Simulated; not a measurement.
# Preparing ZnO (P6_3mc) as a host crystal

Before any defect goes in: ZnO (P6_3mc) at rest, and how it screens a charge.

Calculated with an electronic-structure code; plane-wave PAW DFT, PBEsol; relaxation of the host's cell and atoms, in the first sound run; inputs show where later runs differ.

## (1) Starting point

It takes space group P6_3mc (No. 186, hexagonal). The conventional cell has a = 3.237 Å, b = 3.237 Å, c = 5.222 Å, α = 90.00°, β = 90.00°, γ = 120.00°. Zn has 4 O at 1.97 to 1.98 Å nearest. Nearest to O lie 4 Zn at 1.97 to 1.98 Å. Farther neighbours and most contacts between anions are not listed.

## (2) Host cell relaxation

Cell and atoms are relaxed together, until forces and stress fall under their thresholds.

File cell/input.yaml:

```yaml
crystal:
  lattice:
    - [3.237351, 0.0, 0.0]
    - [-1.6186755, 2.8036282, 0.0]
    - [0.0, 0.0, 5.2220613]
  atoms:
    - { symbol: Zn, position: [0.66666667, 0.33333333, 0.5005917] }
    - { symbol: Zn, position: [0.33333333, 0.66666667, 0.0005917] }
    - { symbol: O, position: [0.66666667, 0.33333333, 0.8797183] }
    - { symbol: O, position: [0.33333333, 0.66666667, 0.3797183] }
basis:
  ecutwfc: 420
  xc_grid: 2
hamiltonian:
  xc: pbesol
kpoints:
  mp_grid: { grid: [10, 10, 6] }
scf:
  occupations: { method: fixed }
  max_iter: 100
relax:
  f_tol: 0.005
  max_steps: 60
  cell: {}
output:
  forces: true
  stress: true
checkpoint:
  write: "../cell.run"
  compress: false
  write_wavefunctions: false
  write_every: 100000
```

Run with:

```sh
> dft run input.yaml --threads 32 --pin off --max-ram 131891MiB --backend cpu --events-out ev --progress --plain --runs-dir out
```

Numbers of over 12 decimals in the logs are rounded to 6 here.

What it wrote:

```text
[... repeated set-up lines and file paths are left out, and long positions are rounded to six places ...]
Engine: dft, aarch64-unknown-linux-gnu
Pseudopotentials: kind: paw
Pseudopotential: Zn, paw, valence charge 12, recommended cutoff 420 eV (normal), Zn.paw
Pseudopotential: O, paw, valence charge 6, recommended cutoff 420 eV (normal), O.paw
Functional definition: PBEsol
  exchange = pbesol_x
  correlation = pbesol_c
Crystal: 4 atoms, lattice volume = 47.397 Å³
Basis set: ecut = 420 eV, 941 PW (Γ), exchange–correlation on 48×48×72 points (8 copies of the dense FFT grid, shifted against one another)
Bands: 22, of which v1, the nominal top of the filled ones, is band 18 counted from 1 (17 counted from 0)
Symmetry: 12 space group operations
Space group: P63mc (ITA 186), of the structure as read, at distance tolerance 3.6e-5 Å
k-points: 56 of 600 (time reversal used)
Non-local potential: Zn, projectors of the file, l = 0: 2, l = 1: 2, l = 2: 3, l = 3: 1
Non-local potential: O, projectors of the file, l = 0: 2, l = 1: 2, l = 2: 1
PAW form: soft (Blöchl's): semilocal exchange-correlation on the pseudo side does not see the compensation charge
PAW frozen core: Zn, regenerated for the run's functional, and the local potential with it (the file was generated under x = pbe(κ = 0.804, μ = 0.219515), c = pbe(β = 0.066725))
PAW frozen core: O, regenerated for the run's functional, and the local potential with it (the file was generated under x = pbe(κ = 0.804, μ = 0.219515), c = pbe(β = 0.066725))
PAW one-centre angular grid: Zn, 590 points (default); XC on 64 Gauss nodes
PAW one-centre angular grid: O, 110 points (default); XC on 64 Gauss nodes
Initial density: superposition of atomic densities (neutral atoms: chi_scale 0, normalization atom), corrected by the library's trained network
Initial wavefunctions: pseudopotential atomic-orbital guess
Functional: x = pbesol(κ = 0.804, μ = 0.123457), c = pbesol(β = 0.046)
SCF iter   1: F=—  HF=-7684.281988 eV  |Δ(HF+E_count)|=         —  Δρ=1.58e-2  dr2=9.50e-2  Hψ=4910
preconditioner: auto → Resta (q_TF=auto, 2.606 Å⁻¹)  ε∞=7.6  [insulator: Δε(μ)=0.556 eV  Ē_g=12.573 eV  n_scr=22 (ndim 8)  ℏωp=32.4 eV  f_vac=0.034  ε∞_Penn≈7.6]
SCF iter   2: F=—  HF=-7684.257243 eV  |Δ(HF+E_count)|=   2.47e-2  Δρ=2.09e-3  dr2=1.01e-3  Hψ=2778
SCF iter   3: F=—  HF=-7684.257245 eV  |Δ(HF+E_count)|=   2.51e-6  Δρ=1.16e-3  dr2=4.83e-4  Hψ=1361
SCF iter   4: F=—  HF=-7684.257248 eV  |Δ(HF+E_count)|=   2.83e-6  Δρ=2.50e-4  dr2=2.02e-5  Hψ=2219
SCF iter   5: F=—  HF=-7684.257262 eV  |Δ(HF+E_count)|=   1.44e-5  Δρ=1.67e-4  dr2=9.59e-6  Hψ=2128
SCF iter   6: F=—  HF=-7684.257257 eV  |Δ(HF+E_count)|=   5.39e-6  Δρ=2.14e-5  dr2=1.64e-7  Hψ=2128
SCF iter   7: F=-7684.257257 eV  HF=-7684.257257 eV  |Δ(HF+E_count)|=   2.40e-7  Δρ=8.90e-6  dr2=3.61e-8  Hψ=4458
SCF 1 converged in 7 iterations: F = -7684.257257 eV  dr2 = 3.61e-8
  greatest PAW one-centre occupation: 0.987 electrons in one spin orbital (limit 2), on the Zn atom at site 1 (counted from 0), in its partial waves of l = 2
relax step   1: F+E_penalty+E_count = -7684.25725710 eV  Δ(F+E_penalty+E_count) = +0.000e0 eV  max|allowed force component| = 5.022e-4 eV/Å  Δτ_max = 0.0000 Å  P = -0.865 GPa  Ω = 47.397 Å³  (7 SCF iters, dr2 threshold 1.00e-7 eV, accepted)
[... the SCF cycles and remarks between the steps are left out from here to the last step ...]
relax step   2: F+E_penalty+E_count = -7684.25851986 eV  Δ(F+E_penalty+E_count) = -1.263e-3 eV  max|allowed force component| = 3.027e-4 eV/Å  Δτ_max = 0.0001 Å  P = -0.410 GPa  Ω = 47.253 Å³  energy of the carried Pulay correction = +6.842e-4 eV  (5 SCF iters, dr2 threshold 4.00e-7 eV, accepted)
relax step   3: F+E_penalty+E_count = -7684.25930246 eV  Δ(F+E_penalty+E_count) = -7.826e-4 eV  max|allowed force component| = 1.396e-3 eV/Å  Δτ_max = 0.0002 Å  P = +0.004 GPa  Ω = 47.123 Å³  energy of the carried Pulay correction = +1.299e-3 eV  (5 SCF iters, dr2 threshold 4.00e-7 eV, accepted)
Initial wavefunctions: pseudopotential atomic-orbital guess (no wavefunctions were taken with the density)
iter 1 solved again at ethr=1.46e-7 eV; its pass at ethr=3.10e-3 eV (dr2=5.27e-5 eV) is discarded
SCF iter   1: F=—  HF=-7684.257792 eV  |Δ(HF+E_count)|=         —  Δρ=6.69e-5  dr2=3.68e-7  Hψ=8097
SCF iter   2: F=—  HF=-7684.257784 eV  |Δ(HF+E_count)|=   7.46e-6  Δρ=3.95e-5  dr2=2.48e-7  Hψ=2240
SCF iter   3: F=—  HF=-7684.257784 eV  |Δ(HF+E_count)|=   5.97e-8  Δρ=1.40e-5  dr2=1.75e-8  Hψ=2380
SCF iter   4: F=—  HF=-7684.257784 eV  |Δ(HF+E_count)|=   6.29e-9  Δρ=3.07e-6  dr2=2.45e-9  Hψ=2142
SCF iter   5: F=—  HF=-7684.257784 eV  |Δ(HF+E_count)|=  1.57e-10  Δρ=1.03e-6  dr2=3.83e-10  Hψ=2158
SCF iter   6: F=—  HF=-7684.257784 eV  |Δ(HF+E_count)|=  7.79e-10  Δρ=3.78e-7  dr2=8.08e-11  Hψ=2086
SCF iter   7: F=-7684.257784 eV  HF=-7684.257784 eV  |Δ(HF+E_count)|=  5.64e-11  Δρ=1.09e-7  dr2=5.70e-12  Hψ=4416
SCF 4 converged in 7 iterations: F = -7684.257784 eV  dr2 = 5.70e-12
relax step   4: F+E_penalty+E_count = -7684.25778417 eV  Δ(F+E_penalty+E_count) = +1.518e-3 eV  max|allowed force component| = 1.297e-3 eV/Å  Δτ_max = 0.0000 Å  P = -0.035 GPa  Ω = 47.123 Å³  stress off target by 3.70e-2 GPa  SCF on the basis re-selected at this cell (its energy is not comparable with the rows above)  (7 SCF iters)
basis re-selected at this cell: Δ(F+E_penalty+E_count) = +1.518e-3 eV, ΔP = -0.039 GPa vs the last step (what re-selecting the basis moved, of the pressure what is left beyond the Pulay correction that the steps carried, after the strain that the cell walked [...]
SCF converged after 7 iterations
Free energy (F): -7684.257784 eV
Harris-Foulkes:  -7684.257784 eV  (|F-HF|=8.19e-12)
Internal energy: -7684.257784 eV  (E = F + TS)
E sigma→0 (E₀):  -7684.257784 eV
Fermi energy:    7.220764 eV
--- Per-component energies (eV) ---
  E_band       = 63.737675
  E_kinetic    = 610.782136
  E_local      = -3986.429206  (includes V_loc(G=0)·N_el)
  E_nonlocal   = 1338.092886
  E_hartree    = 1633.961056
  E_xc         = -415.064156
  E_vxc        = -289.599450  (∫ρ·V_xc dr)
  E_paw        = -3894.550727  (= ΣΔE_a)
  E_vpaw       = -877.034963  (= ΣTr[D̂ρ^β])
  E_aug_tail   = 0.004186  (compensation charges beyond the density's cutoff)
  E_ewald      = -2972.719245
  E_core_change = 1.665286  (= ΣΔE_core)
  E_smearing   = -0.000000  (= −TS)
  E_closure    = -0.000000  (closes the sum)
  Σ components = -7684.257784   (vs F -7684.257784, Δ=0.00e0)
--- Forces (eV/Å), atoms counted from 1 ---
  atom   1  Zn     0.00000000     0.00000000     0.00129655
  atom   2  Zn     0.00000000    -0.00000000     0.00129655
  atom   3  O      0.00000000    -0.00000000    -0.00129664
  atom   4  O     -0.00000000     0.00000000    -0.00129664
  max |Σ_I F_I| component: 1.81e-7 eV/Å
--- Stress (GPa, compression-positive) ---
       -0.037001       0.000000      -0.000000
        0.000000      -0.037001       0.000000
       -0.000000       0.000000      -0.031452
  P = ⅓ Tr σ = -0.0352 GPa (-0.352 kbar)
--- Relaxed structure (3 steps of the walk, 3 accepted, 1 SCFs on fresh bases) ---
  F+E_penalty+E_count = -7684.25778417 eV   max|allowed force component| = 1.297e-3 eV/Å   (the final SCF, on the basis selected at the relaxed cell)
  cell:  # Å, volume = 47.1232 Å³
    - [3.230461, 0, 0.0]
    - [-1.615230, 2.797661, 0]
    - [0.0, 0, 5.214044]
  atoms:
    - { symbol: Zn, position: [0.666667, 0.333333, 0.500644] }
    - { symbol: Zn, position: [0.333333, 0.666667, 0.000644] }
    - { symbol: O, position: [0.666667, 0.333333, 0.879666] }
    - { symbol: O, position: [0.333333, 0.666667, 0.379666] }
```

Run time: 1.2 s. Hardware: 32 threads of Arm Neoverse V2, shared host; peak memory 0.33 GiB; 24 s of CPU time.

Relaxation path:

```csv
step,energy less that of the first step (eV),largest force component (eV/Å),pressure (GPa),volume (Å³)
1,0.0000,0.0005,-0.87,47.40
2,-0.0013,0.0003,-0.41,47.25
3,-0.0020,0.0014,0.00,47.12
4*,-0.0005,0.0013,-0.04,47.12
```

Relaxation steps marked * repeat the geometry before them on a plane-wave basis chosen anew for their cell, so energy and pressure can jump there.

Forces are held to the 12 operations that the run works with; a distortion that breaks them can't arise in this run.

```csv
"conventional cell, symmetrised",before,after,change
a (Å),3.237,3.230,-0.2 %
b (Å),3.237,3.230,-0.2 %
c (Å),5.222,5.214,-0.2 %
volume (Å³/atom),11.85,11.78,-0.6 %
```

The relaxed structure:

```xyz
4
Lattice="3.2305 0.0000 0.0000 -1.6152 2.7977 0.0000 0.0000 0.0000 5.2140" Properties=species:S:1:pos:R:3 pbc="T T T"
Zn    1.6152    0.9325    2.6104
Zn    0.0000    1.8651    0.0033
O     1.6152    0.9325    4.5866
O     0.0000    1.8651    1.9796
```

Numbers from this step:

| Quantity | Value |
| --- | --- |
| pressure | -0.03515 GPa |

## (3) Dielectric tensors of the host

The response to a uniform electric field gives the electronic dielectric tensor.

This step: plane-wave PAW DFPT, PBEsol; dielectric tensors, Born charges and zone-centre modes of the host.

File eps/input.yaml:

```yaml
crystal:
  lattice:
    - [3.2304609504, 0.0, 0.0]
    - [-1.6152304752, 2.797661249, 0.0]
    - [0.0, 0.0, 5.2140440478]
  atoms:
    - { symbol: Zn, position: [0.6666666667, 0.3333333333, 0.5006435836] }
    - { symbol: Zn, position: [0.3333333333, 0.6666666667, 0.0006435836] }
    - { symbol: O, position: [0.6666666667, 0.3333333333, 0.8796664164] }
    - { symbol: O, position: [0.3333333333, 0.6666666667, 0.3796664164] }
basis:
  ecutwfc: 420
hamiltonian:
  xc: pbesol
kpoints:
  mp_grid: { grid: [9, 9, 5] }
scf:
  occupations: { method: fixed }
  max_iter: 100
phonons:
  method: dfpt
  dielectric: true
  rigid_motions: translations
```

What it wrote:

```text
[...]
Crystal: 4 atoms, lattice volume = 47.123 Å³
Basis set: ecut = 420 eV, 941 PW (Γ), exchange–correlation on 48×48×72 points (8 copies of the dense FFT grid, shifted against one another)
Bands: 22, of which v1, the nominal top of the filled ones, is band 18 counted from 1 (17 counted from 0)
Symmetry: 12 space group operations
k-points: 115 of 405 (irreducible under 2 space group operations, time reversal used)
[...]
SCF iter   1: F=—  HF=-7684.282579 eV  |Δ(HF+E_count)|=         —  Δρ=1.58e-2  dr2=9.41e-2  Hψ=10343
[...]
SCF iter  10: F=-7684.257827 eV  HF=-7684.257827 eV  |Δ(HF+E_count)|=  1.33e-10  Δρ=1.23e-7  dr2=8.40e-12  Hψ=13362
SCF 1 converged in 10 iterations: F = -7684.257827 eV  dr2 = 8.40e-12
[...]
NSCF: frozen V_eff on 6 k-points
DFPT response loops at Γ: preconditioner auto → Resta (q_TF=auto, 2.609 Å⁻¹)  ε∞=9.2 (no band partly filled); β = 1.00, the filter's whole step (`scf.mixing.beta` (0.50) is not read by the response loops at its default; [...]
── the response to a field inside a basis, on 14×14×8 k-points: an SCF that follows is theirs, and a resumed run solves both again ──
Bands: 19, of which v1, the nominal top of the filled ones, is band 18 counted from 1 (17 counted from 0)
k-points: 224
[...]
Eigensolver: Dense (224 Hₖ)
SCF iter   1: F=—  HF=-7684.260777 eV  |Δ(HF+E_count)|=         —  Δρ=6.52e-4  dr2=3.73e-5
[...]
SCF iter   5: F=-7684.260778 eV  HF=-7684.260778 eV  |Δ(HF+E_count)|=   2.28e-8  Δρ=8.90e-6  dr2=1.02e-8
SCF 1 converged in 5 iterations: F = -7684.260778 eV  dr2 = 1.02e-8
[...]
WARN: field response: ε∞ stands inside a basis, on 14×14×8 points; [...]
SCF converged after 10 iterations
Free energy (F): -7684.257827 eV
[...]
Internal energy: -7684.257827 eV  (E = F + TS)
E sigma→0 (E₀):  -7684.257827 eV
Fermi energy:    7.221001 eV
[...]
--- Band table (eV; the first three rows and the last of 115) ---
[...]
--- Phonons (Γ-DFPT): 4 representative perturbations + reference, on 115 of 405 k-points (Σ response iterations 15) ---
  k mesh reduced under 2 symmetry operations, with k and −k counted as one. Each operation leaves every solved perturbation unchanged. A smaller set is not considered because the run solves the response to a homogeneous field
  ASR residual: 4.984e-5 → 0.000e0 eV/Å²; symmetrization residual: 8.999e-6 eV/Å²
  ASR residual per site (eV/Å²): 1.69e-5 1.69e-5 4.98e-5 4.98e-5
  Γ frequencies (cm⁻¹): 0.00 0.00 0.00 88.57 88.57 251.28 367.79 387.88 387.88 419.64 419.64 529.70
  ε∞ (high-frequency dielectric tensor):
        5.303498     0.000000     0.000000
        0.000000     5.303498    -0.000000
       -0.000000     0.000000     5.348564
  ε⁰ (static dielectric tensor: ions relaxed, cell fixed):
       10.118441     0.000000    -0.000000
        0.000000    10.118441     0.000000
       -0.000000     0.000000    10.983932
  ε⁰ − ε∞ (ionic part):
        4.814943     0.000000    -0.000000
        0.000000     4.814943     0.000000
       -0.000000     0.000000     5.635368
  softest optical mode at Γ: 88.57 cm⁻¹; the repairs (sum rule, projections) moved no ω² at Γ by more than (1.64 cm⁻¹)²
  Born effective charges Z* (e; rows j = field, columns β = displacement):
    site 0:
         2.11152    0.00000   -0.00000
         0.00000    2.11152   -0.00000
         0.00000    0.00000    2.16601
    site 1:
         2.11152    0.00000   -0.00000
         0.00000    2.11152   -0.00000
        -0.00000    0.00000    2.16601
    site 2:
        -2.11152    0.00000   -0.00000
         0.00000   -2.11152   -0.00000
         0.00000   -0.00000   -2.16601
    site 3:
        -2.11152   -0.00000    0.00000
         0.00000   -2.11152    0.00000
        -0.00000    0.00000   -2.16601
  Z* charge neutrality: 2.967e-3 e pre-enforcement
  solved inside a basis spanned on kpoints, on 14×14×8 k-points transformed towards the longest dipole: ε∞ is read to err by 1.9e-2, Z* by 1.4e-2 e (field_mesh: kpoints solves on kpoints); Z* is corrected for what the basis lacks
  optical modes at Γ without the LO–TO term, one row a degenerate level:
      ω (cm⁻¹)  modes    IR ((D/Å)²/amu)
         88.57      2             0.0000
        251.28      1             0.0000
        367.79      1            16.8418
        387.88      2            32.0101
        419.64      2             0.0000
        529.70      1             0.0000
  optical modes at Γ + LO–TO along q̂ = [1.0000, 0.0000, 0.0000]:
      ω (cm⁻¹)  modes    IR ((D/Å)²/amu)
         88.57      2             0.0000
        251.28      1             0.0000
        367.79      1            16.8418
        387.88      1            16.0050
        419.64      2             0.0000
        529.70      1             0.0000
        535.76      1            16.0050
  optical modes at Γ + LO–TO along q̂ = [0.0000, 1.0000, 0.0000]:
      ω (cm⁻¹)  modes    IR ((D/Å)²/amu)
         88.57      2             0.0000
        251.28      1             0.0000
        367.79      1            16.8418
        387.88      1            16.0050
        419.64      2             0.0000
        529.70      1             0.0000
        535.76      1            16.0050
  optical modes at Γ + LO–TO along q̂ = [0.0000, 0.0000, 1.0000]:
      ω (cm⁻¹)  modes    IR ((D/Å)²/amu)
         88.57      2             0.0000
        251.28      1             0.0000
        387.88      2            32.0101
        419.64      2             0.0000
        527.06      1            16.8418
        529.70      1             0.0000
```

Wall time 11 s (32 threads); peak memory 1.3 GiB; 4 min of CPU time.

Electronic dielectric tensor:

```
5.30 0.00 0.00
0.00 5.30 0.00
0.00 0.00 5.35
```

Static dielectric tensor:

```
10.12  0.00  0.00
 0.00 10.12  0.00
 0.00  0.00 10.98
```

The principal values of the electronic dielectric tensor are 5.30, 5.30 and 5.35. The principal values of the static dielectric tensor are 10.12, 10.12 and 10.98.

(Continued in part 2 of 2.)

[Logs are printed without paths, hosts, clocks, repeated set-up lines and the standing remarks that a program may print on its own settings, such as how far it seeks lower states.]

[Hosts, paths, dates, database ids (printed as entryN), source tags and the programs' standing remarks are cut or masked in the printed files.]

[Runs of the host that timed out are not shown.]

[For some hosts the program warned that the k-mesh of the response run may be too coarse for force constants and the static dielectric constant; such warnings are not always shown.]
